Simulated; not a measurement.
**The vacancy V_F in KPF6 (R-3) at charge 0**

One charge state (0) of a vacancy in KPF6 (R-3), run in a cell of 64 host atoms with 1 F taken out.

Main program and level: unnamed code; plane-wave PAW DFT, PBEsol; relaxation and single points of a defect supercell.

## Step 1: Set-up

The cell holds 63 atoms: 8 K, 8 P and 47 F. Its edges and angles: a = 9.665 Å, b = 9.665 Å, c = 9.665 Å, α = 98.2°, β = 98.2°, γ = 98.2°. It derives from KPF6 (space group R-3). Nearest the centre at fractional (0.624, 0.463, 0.613): P57 at 1.63 Å, F32 at 2.29 Å, F51 at 2.29 Å, F14 at 2.31 Å, F37 at 2.31 Å, K41 at 2.91 Å, K56 at 2.91 Å, F44 at 2.94 Å.

Screening for the image-charge correction: ε∞ = (1.88, 1.88, 1.92), ε0 = (7.64, 7.64, 5.17), from a response run on this crystal (DFPT, PBEsol) at that run's own cell.

The cell's shortest repeat is 9.7 Å.

Spin is on, and the cell's moment is fixed at 1 μB.

## Step 2: Relaxing the atoms, PBEsol

Each atom starts 0.05 Å or so off its site in a random direction. Forces are taken at one point at (¼, ¼, ¼). The electron count is odd, so at least one spin is unpaired; this run locks the moment at 1 μB.

q0_M1.relax/input.yaml

```yaml
crystal:
  lattice:
    - [7.30588561, 4.21805502, 4.71739138]
    - [-7.30588561, 4.21805502, 4.71739138]
    - [0.0, -8.43611004, 4.71739138]
  atoms:
    - { symbol: K, position: [0.25, 0.25, 0.25] }
    - { symbol: P, position: [0.0, 0.0, 0.0] }
    - { symbol: F, position: [0.12449753, 0.46251539, 0.1134199] }
    - { symbol: F, position: [0.1134199, 0.12449753, 0.46251539] }
    - { symbol: F, position: [0.03748461, 0.3865801, 0.37550247] }
    - { symbol: F, position: [0.3865801, 0.37550247, 0.03748461] }
    - { symbol: F, position: [0.37550247, 0.03748461, 0.3865801] }
    - { symbol: F, position: [0.46251539, 0.1134199, 0.12449753] }
    - { symbol: K, position: [0.25, 0.25, 0.75] }
    - { symbol: P, position: [0.0, 0.0, 0.5] }
    - { symbol: F, position: [0.12449753, 0.46251539, 0.6134199] }
    - { symbol: F, position: [0.1134199, 0.12449753, 0.96251539] }
    - { symbol: F, position: [0.03748461, 0.3865801, 0.87550247] }
    - { symbol: F, position: [0.3865801, 0.37550247, 0.53748461] }
    - { symbol: F, position: [0.37550247, 0.03748461, 0.8865801] }
    - { symbol: F, position: [0.46251539, 0.1134199, 0.62449753] }
    - { symbol: K, position: [0.25, 0.75, 0.25] }
    - { symbol: P, position: [0.0, 0.5, 0.0] }
    - { symbol: F, position: [0.12449753, 0.96251539, 0.1134199] }
    - { symbol: F, position: [0.1134199, 0.62449753, 0.46251539] }
    - { symbol: F, position: [0.03748461, 0.8865801, 0.37550247] }
    - { symbol: F, position: [0.3865801, 0.87550247, 0.03748461] }
    - { symbol: F, position: [0.37550247, 0.53748461, 0.3865801] }
    - { symbol: F, position: [0.46251539, 0.6134199, 0.12449753] }
    - { symbol: K, position: [0.25, 0.75, 0.75] }
    - { symbol: P, position: [0.0, 0.5, 0.5] }
    - { symbol: F, position: [0.12449753, 0.96251539, 0.6134199] }
    - { symbol: F, position: [0.1134199, 0.62449753, 0.96251539] }
    - { symbol: F, position: [0.03748461, 0.8865801, 0.87550247] }
    - { symbol: F, position: [0.3865801, 0.87550247, 0.53748461] }
    - { symbol: F, position: [0.37550247, 0.53748461, 0.8865801] }
    - { symbol: F, position: [0.46251539, 0.6134199, 0.62449753] }
    - { symbol: K, position: [0.75, 0.25, 0.25] }
    - { symbol: P, position: [0.5, 0.0, 0.0] }
    - { symbol: F, position: [0.62449753, 0.46251539, 0.1134199] }
    - { symbol: F, position: [0.6134199, 0.12449753, 0.46251539] }
    - { symbol: F, position: [0.53748461, 0.3865801, 0.37550247] }
    - { symbol: F, position: [0.8865801, 0.37550247, 0.03748461] }
    - { symbol: F, position: [0.87550247, 0.03748461, 0.3865801] }
    - { symbol: F, position: [0.96251539, 0.1134199, 0.12449753] }
    - { symbol: K, position: [0.75, 0.25, 0.75] }
    - { symbol: P, position: [0.5, 0.0, 0.5] }
    - { symbol: F, position: [0.6134199, 0.12449753, 0.96251539] }
    - { symbol: F, position: [0.53748461, 0.3865801, 0.87550247] }
    - { symbol: F, position: [0.8865801, 0.37550247, 0.53748461] }
    - { symbol: F, position: [0.87550247, 0.03748461, 0.8865801] }
    - { symbol: F, position: [0.96251539, 0.1134199, 0.62449753] }
    - { symbol: K, position: [0.75, 0.75, 0.25] }
    - { symbol: P, position: [0.5, 0.5, 0.0] }
    - { symbol: F, position: [0.62449753, 0.96251539, 0.1134199] }
    - { symbol: F, position: [0.6134199, 0.62449753, 0.46251539] }
    - { symbol: F, position: [0.53748461, 0.8865801, 0.37550247] }
    - { symbol: F, position: [0.8865801, 0.87550247, 0.03748461] }
    - { symbol: F, position: [0.87550247, 0.53748461, 0.3865801] }
    - { symbol: F, position: [0.96251539, 0.6134199, 0.12449753] }
    - { symbol: K, position: [0.75, 0.75, 0.75] }
    - { symbol: P, position: [0.5, 0.5, 0.5] }
    - { symbol: F, position: [0.62449753, 0.96251539, 0.6134199] }
    - { symbol: F, position: [0.6134199, 0.62449753, 0.96251539] }
    - { symbol: F, position: [0.53748461, 0.8865801, 0.87550247] }
    - { symbol: F, position: [0.8865801, 0.87550247, 0.53748461] }
    - { symbol: F, position: [0.87550247, 0.53748461, 0.8865801] }
    - { symbol: F, position: [0.96251539, 0.6134199, 0.62449753] }
  host:
    repeats: [2, 2, 2]
    atoms:
      - { symbol: K, position: [0.5, 0.5, 0.5] }
      - { symbol: P, position: [0.0, 0.0, 0.0] }
      # ... 6 more atoms of the perfect host
basis:
  ecutwfc: 420
  xc_grid: 2
hamiltonian:
  xc: pbesol
kpoints:
  mp_grid: { grid: [1, 1, 1], shift: [0.25, 0.25, 0.25] }
magnetization:
  spin_polarized: true
  initial_magnetization: 1
  spin_locking: { lock_magnetization: hard }
scf:
  occupations: { method: fixed }
  max_iter: 60
output:
  forces: true
  charged_corrections:
    epsilon: [1.88, 1.88, 1.92]
    static_epsilon: [7.64, 7.64, 5.17]
    defect_position: [0.624498, 0.462515, 0.61342]
relax:
  f_tol: 0.02
  max_steps: 80
  random_displacement: { amplitude: 0.05, seed: 1709 }
checkpoint:
  write: "../q0_M1.relax.run"
  compress: false
  write_wavefunctions: true
  write_every: 100000
```

Run with:

```
> dft run input.yaml --threads 4 --pin off --max-ram 7536MiB --backend cpu --events-out ev --progress --plain --runs-dir out
```

Numbers of over 12 decimals in the logs are rounded to 6 here.

The program printed:

```text
[... repeated set-up lines and file paths are left out, and long positions are rounded to six places ...]
Engine: dft, aarch64-unknown-linux-gnu
Pseudopotentials: kind: paw
Pseudopotential: K, paw, valence charge 9, recommended cutoff 420 eV (normal), K.paw
Pseudopotential: P, paw, valence charge 5, recommended cutoff 420 eV (normal), P.paw
Pseudopotential: F, paw, valence charge 7, recommended cutoff 420 eV (normal), F.paw
Functional definition: PBEsol
  exchange = pbesol_x
  correlation = pbesol_c
Crystal: 63 atoms, lattice volume = 872.245 Å³
Basis set: ecut = 420 eV, 17013 PW (Γ), exchange–correlation on 144×144×144 points (8 copies of the dense FFT grid, shifted against one another)
Bands: 284, of which v1, the nominal top of the filled ones, is band 221 counted from 1 (220 counted from 0)
Symmetry: 1 space group operations
k-points: 1
Non-local potential: K, projectors of the file, l = 0: 3, l = 1: 2, l = 2: 2
Non-local potential: P, projectors of the file, l = 0: 2, l = 1: 2, l = 2: 2
Non-local potential: F, projectors of the file, l = 0: 2, l = 1: 2, l = 2: 1
PAW form: soft (Blöchl's): semilocal exchange-correlation on the pseudo side does not see the compensation charge
PAW frozen core: K, regenerated for the run's functional, and the local potential with it (the file was generated under x = pbe(κ = 0.804, μ = 0.219515), c = pbe(β = 0.066725))
PAW frozen core: P, regenerated for the run's functional, and the local potential with it (the file was generated under x = pbe(κ = 0.804, μ = 0.219515), c = pbe(β = 0.066725))
PAW frozen core: F, regenerated for the run's functional, and the local potential with it (the file was generated under x = pbe(κ = 0.804, μ = 0.219515), c = pbe(β = 0.066725))
PAW one-centre angular grid: K, 110 points (default); XC on 64 Gauss nodes
PAW one-centre angular grid: P, 110 points (default); XC on 64 Gauss nodes
PAW one-centre angular grid: F, 110 points (default); XC on 64 Gauss nodes
Initial density: superposition of atomic densities (chi_scale 0.1, normalization cell, long waves kept (reshape's long-wave potential 0.16 eV rms))
Starting moments: Σ|m| = 1 μB on 63 of 63 sites
Initial wavefunctions: pseudopotential atomic-orbital guess
Functional: x = pbesol(κ = 0.804, μ = 0.123457), c = pbesol(β = 0.046)
SCF iter   1: F=—  HF=-55741.809785 eV  |F-HF|=—  |Δ(HF+E_count)|=         —  Δρ=3.60e-2 (↑3.54e-2 ↓3.60e-2)  dr2=6.09e1  dr2_m=2.47e-1  M=1.000 μB ∫|m|=1.057 μB  β_m=0.30  ethr=3.10e-3  ⟨swp⟩=11.5  Hψ=2050  notcnv=0  defer=124
preconditioner: auto → Resta (q_TF=auto, 2.435 Å⁻¹)  ε∞=3.2  [insulator: Δε(μ)=2.751 eV  Ē_g=17.043 eV  n_scr=212 (ndim 8)  ℏωp=25.4 eV  f_vac=0.080  ε∞_Penn≈3.2]
spin=Collinear: Resta preconditioning applied to the charge; magnetization (m = ρ↑ − ρ↓) channel mixes plain (no charge-response kernel on spin).
SCF iter   2: F=—  HF=-55727.811666 eV  |F-HF|=—  |Δ(HF+E_count)|=    1.40e1  Δρ=2.47e-2 (↑2.44e-2 ↓2.47e-2)  dr2=3.02e1  dr2_m=1.53e-1  M=1.000 μB ∫|m|=1.048 μB  β_m=0.63  ethr=3.10e-3  ⟨swp⟩=7.0  Hψ=1073  notcnv=0  defer=123
SCF iter   3: F=—  HF=-55714.015820 eV  |F-HF|=—  |Δ(HF+E_count)|=    1.38e1  Δρ=5.21e-3 (↑5.21e-3 ↓5.18e-3)  dr2=1.29e0  dr2_m=2.11e-3  M=1.000 μB ∫|m|=1.044 μB  β_m=0.82  ethr=3.10e-3  ⟨swp⟩=6.5  Hψ=1301  notcnv=0  defer=122
SCF iter   4: F=—  HF=-55713.620550 eV  |F-HF|=—  |Δ(HF+E_count)|=   3.95e-1  Δρ=4.04e-3 (↑4.04e-3 ↓4.04e-3)  dr2=3.24e-1  dr2_m=2.09e-4  M=1.000 μB ∫|m|=1.037 μB  β_m=0.71  ethr=2.94e-4  ⟨swp⟩=5.0  Hψ=940  notcnv=0  defer=123
SCF iter   5: F=—  HF=-55713.539000 eV  |F-HF|=—  |Δ(HF+E_count)|=   8.15e-2  Δρ=8.35e-4 (↑8.28e-4 ↓8.35e-4)  dr2=1.63e-2  dr2_m=3.03e-5  M=1.000 μB ∫|m|=1.033 μB  β_m=0.78  ethr=7.35e-5  ⟨swp⟩=3.5  Hψ=941  notcnv=0  defer=123
SCF iter   6: F=—  HF=-55713.546830 eV  |F-HF|=—  |Δ(HF+E_count)|=   7.83e-3  Δρ=2.83e-4 (↑2.76e-4 ↓2.83e-4)  dr2=2.18e-3  dr2_m=4.70e-6  M=1.000 μB ∫|m|=1.031 μB  β_m=0.85  ethr=3.70e-6  ⟨swp⟩=3.0  Hψ=947  notcnv=0  defer=123
SCF iter   7: F=—  HF=-55713.550555 eV  |F-HF|=—  |Δ(HF+E_count)|=   3.72e-3  Δρ=1.93e-4 (↑1.93e-4 ↓1.91e-4)  dr2=7.63e-4  dr2_m=7.51e-7  M=1.000 μB ∫|m|=1.031 μB  β_m=0.71  ethr=4.95e-7  ⟨swp⟩=3.0  Hψ=941  notcnv=0  defer=123
SCF iter   8: F=—  HF=-55713.550494 eV  |F-HF|=—  |Δ(HF+E_count)|=   6.11e-5  Δρ=3.77e-5 (↑3.77e-5 ↓3.77e-5)  dr2=3.48e-5  dr2_m=1.77e-7  M=1.000 μB ∫|m|=1.031 μB  β_m=0.86  ethr=1.73e-7  ⟨swp⟩=2.0  Hψ=991  notcnv=0  defer=123
SCF iter   9: F=-55713.550540 eV  HF=-55713.550541 eV  |F-HF|=1.05e-6  |Δ(HF+E_count)|=   4.72e-5  Δρ=1.34e-5 (↑1.32e-5 ↓1.34e-5)  dr2=4.19e-6  dr2_m=3.27e-9  M=1.000 μB ∫|m|=1.031 μB  ethr=2.27e-9  ⟨swp⟩=5.0  Hψ=1624  notcnv=0
SCF 1 converged in 9 iterations: F = -55713.550540 eV  dr2 = 4.19e-6
  greatest PAW one-centre occupation: 0.986 electrons in one spin orbital (limit 2), on the K atom at site 55 (counted from 0), in its partial waves of l = 0
relax step   1: F+E_penalty+E_count = -55713.55053966 eV  Δ(F+E_penalty+E_count) = +0.000e0 eV  max|allowed force component| = 3.035e0 eV/Å  Δτ_max = 0.0000 Å  (9 SCF iters, dr2 threshold 1.00e-5 eV, accepted)
[... the SCF cycles and remarks between the steps are left out from here to the last step ...]
relax step   2: F+E_penalty+E_count = -55714.17877936 eV  Δ(F+E_penalty+E_count) = -6.282e-1 eV  max|allowed force component| = 2.277e0 eV/Å  Δτ_max = 0.1492 Å  (7 SCF iters, dr2 threshold 1.00e-4 eV, accepted)
relax step   3: F+E_penalty+E_count = -55714.69723882 eV  Δ(F+E_penalty+E_count) = -5.185e-1 eV  max|allowed force component| = 3.854e-1 eV/Å  Δτ_max = 0.2000 Å  (7 SCF iters, dr2 threshold 1.00e-4 eV, accepted)
relax step   4: F+E_penalty+E_count = -55714.72989805 eV  Δ(F+E_penalty+E_count) = -3.266e-2 eV  max|allowed force component| = 1.043e-1 eV/Å  Δτ_max = 0.1169 Å  (6 SCF iters, dr2 threshold 9.28e-6 eV, accepted)
relax step   5: F+E_penalty+E_count = -55714.73234716 eV  Δ(F+E_penalty+E_count) = -2.449e-3 eV  max|allowed force component| = 5.291e-2 eV/Å  Δτ_max = 0.0336 Å  (7 SCF iters, dr2 threshold 6.80e-7 eV, accepted)
relax step   6: F+E_penalty+E_count = -55714.73312559 eV  Δ(F+E_penalty+E_count) = -7.784e-4 eV  max|allowed force component| = 2.184e-2 eV/Å  Δτ_max = 0.0135 Å  (7 SCF iters, accepted)
SCF iter   1: F=—  HF=-55714.731564 eV  |F-HF|=—  |Δ(HF+E_count)|=         —  Δρ=5.95e-4 (↑5.88e-4 ↓5.95e-4)  dr2=2.02e-3  dr2_m=3.64e-5  M=1.000 μB ∫|m|=1.035 μB  β_m=0.30  ethr=1.33e-5  ⟨swp⟩=5.0  Hψ=1134  notcnv=0  defer=123
SCF iter   2: F=—  HF=-55714.731537 eV  |F-HF|=—  |Δ(HF+E_count)|=   2.67e-5  Δρ=4.11e-4 (↑4.06e-4 ↓4.11e-4)  dr2=9.15e-4  dr2_m=1.90e-5  M=1.000 μB ∫|m|=1.035 μB  β_m=0.60  ethr=4.59e-7  ⟨swp⟩=2.0  Hψ=628  notcnv=0  defer=123
SCF iter   3: F=—  HF=-55714.731570 eV  |F-HF|=—  |Δ(HF+E_count)|=   3.33e-5  Δρ=3.81e-5 (↑3.81e-5 ↓3.81e-5)  dr2=1.36e-5  dr2_m=2.86e-7  M=1.000 μB ∫|m|=1.035 μB  β_m=0.66  ethr=2.07e-7  ⟨swp⟩=2.0  Hψ=775  notcnv=0  defer=122
SCF iter   4: F=—  HF=-55714.733405 eV  |F-HF|=—  |Δ(HF+E_count)|=   1.84e-3  Δρ=9.76e-6 (↑9.64e-6 ↓9.76e-6)  dr2=1.87e-6  dr2_m=8.13e-9  M=1.000 μB ∫|m|=1.035 μB  β_m=0.65  ethr=3.09e-9  ⟨swp⟩=2.5  Hψ=955  notcnv=0  defer=123
SCF iter   5: F=—  HF=-55714.733406 eV  |F-HF|=—  |Δ(HF+E_count)|=   1.30e-7  Δρ=4.16e-6 (↑4.16e-6 ↓4.10e-6)  dr2=3.62e-7  dr2_m=1.42e-9  M=1.000 μB ∫|m|=1.035 μB  β_m=0.73  ethr=4.23e-10  ⟨swp⟩=2.5  Hψ=883  notcnv=0  defer=120
SCF iter   6: F=-55714.733406 eV  HF=-55714.733406 eV  |F-HF|=1.34e-8  |Δ(HF+E_count)|=   1.46e-7  Δρ=1.21e-6 (↑1.18e-6 ↓1.21e-6)  dr2=3.95e-8  dr2_m=1.17e-10  M=1.000 μB ∫|m|=1.035 μB  ethr=2.27e-11  ⟨swp⟩=4.5  Hψ=1598  notcnv=0
SCF 7 converged in 6 iterations: F = -55714.733406 eV  dr2 = 3.95e-8
relax step   7: F+E_penalty+E_count = -55714.73340567 eV  Δ(F+E_penalty+E_count) = -2.801e-4 eV  max|allowed force component| = 5.001e-3 eV/Å  Δτ_max = 0.0098 Å  (6 SCF iters, accepted)
NSCF: frozen V_eff on 1 k-points
the band table was solved once a step of the walk had ended and its energy, with any forces and stress, was formed, with the checks that follow a solve (2681 applications of the Hamiltonian). They found nothing against the state; [...]
SCF converged after 6 iterations
Stability checked in part: among states of this total moment the steps that led to this state did not find it unstable. No probe was made; neither looks for a lower state of another moment (fixed_total_moment; see scf.lower_state_search)
Magnetization: 1.0000 μB (221.0000 up, 220.0000 down)
Absolute magnetization: 1.0423 μB (∫|ρ↑−ρ↓|, with the PAW one-centre terms)
Spin contamination: 0.0014 ħ² per cell (⟨S²⟩ above its minimum at these occupations)
Per-site moments (μB) at R_I (Å): [(0.000501752, 1.163919), (4.332631328627597e-6, 0.669566), (1.348345858046245e-5, 0.671969), [... 60 left out ...]
Free energy (F): -55714.733406 eV
Harris-Foulkes:  -55714.733406 eV  (|F-HF|=1.34e-8)
Internal energy: -55714.733406 eV  (E = F + TS)
E sigma→0 (E₀):  -55714.733406 eV
Fermi energy:    4.195064 (↑ 4.195064, ↓ 0.352002) eV
--- Per-component energies (eV) ---
  E_band       = -3458.394682
  E_kinetic    = 12402.426804
  E_local      = -37779.591955  (includes V_loc(G=0)·N_el)
  E_nonlocal   = 3798.446327
  E_hartree    = 14050.411031
  E_xc         = -5269.885679
  E_vxc        = -6585.728306  (∫ρ·V_xc dr)
  E_paw        = -19631.299524  (= ΣΔE_a)
  E_vpaw       = -3394.862667  (= ΣTr[D̂ρ^β])
  E_aug_tail   = 0.097077  (compensation charges beyond the density's cutoff)
  E_ewald      = -23288.564140
  E_core_change = 3.226654  (= ΣΔE_core)
  E_smearing   = -0.000000  (= −TS)
  E_closure    = -0.000000  (closes the sum)
  Σ components = -55714.733406   (vs F -55714.733406, Δ=0.00e0)
--- Forces (eV/Å), atoms counted from 1 ---
  atom   1  K     -0.00046548     0.00045704    -0.00031423
  atom   2  P     -0.00118736     0.00007160     0.00082567
  [... 11 atoms left out ...]
  atom  14  F     -0.00165645     0.00106787    -0.00073757
  [... 17 atoms left out ...]
  atom  32  F      0.00015418     0.00062086    -0.00138735
  [... 4 atoms left out ...]
  atom  37  F     -0.00078022    -0.00063166    -0.00087670
  [... 3 atoms left out ...]
  atom  41  K     -0.00014010    -0.00066477    -0.00078649
  [... 2 atoms left out ...]
  atom  44  F      0.00061293    -0.00082800    -0.00009931
  atom  45  F     -0.00024659     0.00005607     0.00024295
  [... 5 atoms left out ...]
  atom  51  F      0.00044544    -0.00081429    -0.00061217
  [... 4 atoms left out ...]
  atom  56  K      0.00010288    -0.00002041    -0.00006898
  atom  57  P      0.00118444     0.00056758     0.00500163
  [... 4 atoms left out ...]
  atom  62  F      0.00089976     0.00045304     0.00047556
  [... 1 atom left out ...]
  max |Σ_I F_I| component: 1.64e-5 eV/Å
--- Band table (eV) ---
  k-point 0 ↑: bands = ["-25.2275", "-25.1712", "-25.1204", "-25.1141", [... 276 left out ...] "13.4700", "13.4889", "13.4959", "13.5713"]
  k-point 0 ↓: bands = ["-25.2269", "-25.1711", "-25.1196", "-25.1133", [... 276 left out ...] "13.4857", "13.5015", "13.5221", "13.5795"]
--- Relaxed structure (7 steps of the walk, 7 accepted, 0 SCFs on fresh bases) ---
  F+E_penalty+E_count = -55714.73340567 eV   max|allowed force component| = 5.001e-3 eV/Å
  atoms:
    - { symbol: K, position: [0.249526, 0.250456, 0.248465] }
    - { symbol: P, position: [0.001049, -0.001547, 0.000745] }
    [... 11 atoms left out ...]
    - { symbol: F, position: [0.371965, 0.376502, 0.528878] }
    [... 17 atoms left out ...]
    - { symbol: F, position: [0.469363, 0.615055, 0.633147] }
    [... 4 atoms left out ...]
    - { symbol: F, position: [0.529960, 0.384875, 0.363915] }
    [... 3 atoms left out ...]
    - { symbol: K, position: [0.758106, 0.240939, 0.757910] }
    [... 2 atoms left out ...]
    - { symbol: F, position: [0.542873, 0.393717, 0.864237] }
    - { symbol: F, position: [0.871458, 0.385081, 0.540751] }
    [... 5 atoms left out ...]
    - { symbol: F, position: [0.626715, 0.623438, 0.468813] }
    [... 4 atoms left out ...]
    - { symbol: K, position: [0.748421, 0.755423, 0.748899] }
    - { symbol: P, position: [0.498252, 0.500469, 0.497511] }
    [... 4 atoms left out ...]
    - { symbol: F, position: [0.878139, 0.531903, 0.885397] }
    [... 1 atom left out ...]
```

The job ended after 2.8 min (4 threads of Arm Neoverse V1, shared host; peak memory 2.8 GiB; 11 min of CPU time).

Relaxation path:

| step | energy less that of the first step (eV) | largest force component (eV/Å) |
| --- | --- | --- |
| 1 | 0.0000 | 3.0347 |
| 2 | -0.6282 | 2.2772 |
| 3 | -1.1467 | 0.3854 |
| 4 | -1.1794 | 0.1043 |
| 5 | -1.1818 | 0.0529 |
| 6 | -1.1826 | 0.0218 |
| 7 | -1.1829 | 0.0050 |

The atoms that moved most (Å, from the sites as typed, ahead of the random displacement, the mean shift of all atoms taken out):

| atom | dx | dy | dz | length |
| --- | --- | --- | --- | --- |
| F45 | -0.178 | -0.057 | -0.015 | 0.188 |
| F11 | -0.082 | -0.133 | -0.041 | 0.161 |
| F14 | -0.112 | 0.009 | -0.109 | 0.157 |
| K41 | 0.127 | -0.077 | 0.029 | 0.152 |
| F23 | -0.064 | 0.066 | 0.119 | 0.150 |
| F5 | -0.021 | -0.136 | -0.041 | 0.143 |
| F44 | -0.011 | 0.142 | 0.002 | 0.142 |
| F51 | 0.107 | -0.008 | 0.083 | 0.136 |

The largest force component ends at 0.0050 eV/Å, within the tolerance of 0.02 eV/Å. The energy fell by 1.18 eV, counted from the randomly displaced start.

Neighbours of the ideal centre at the end:

| atom | distance (Å) |
| --- | --- |
| P57 | 1.653 |
| F51 | 2.234 |
| F32 | 2.256 |
| F37 | 2.423 |
| F14 | 2.444 |
| F45 | 2.755 |
| F44 | 2.792 |
| K56 | 2.948 |

(Continued in part 2 of 2.)

[Logs are printed without paths, hosts, clocks, repeated set-up lines and the standing remarks that a program may print on its own settings, such as how far it seeks lower states.]

[Hosts, paths, dates, database ids (printed as entryN), source tags and the programs' standing remarks are cut or masked in the printed files.]

[A defect's name tells the site on which it was built; relaxed atoms can leave that site.]

[For some hosts the program warned that the k-mesh of the response run may be too coarse for force constants and the static dielectric constant; such warnings are not shown here.]
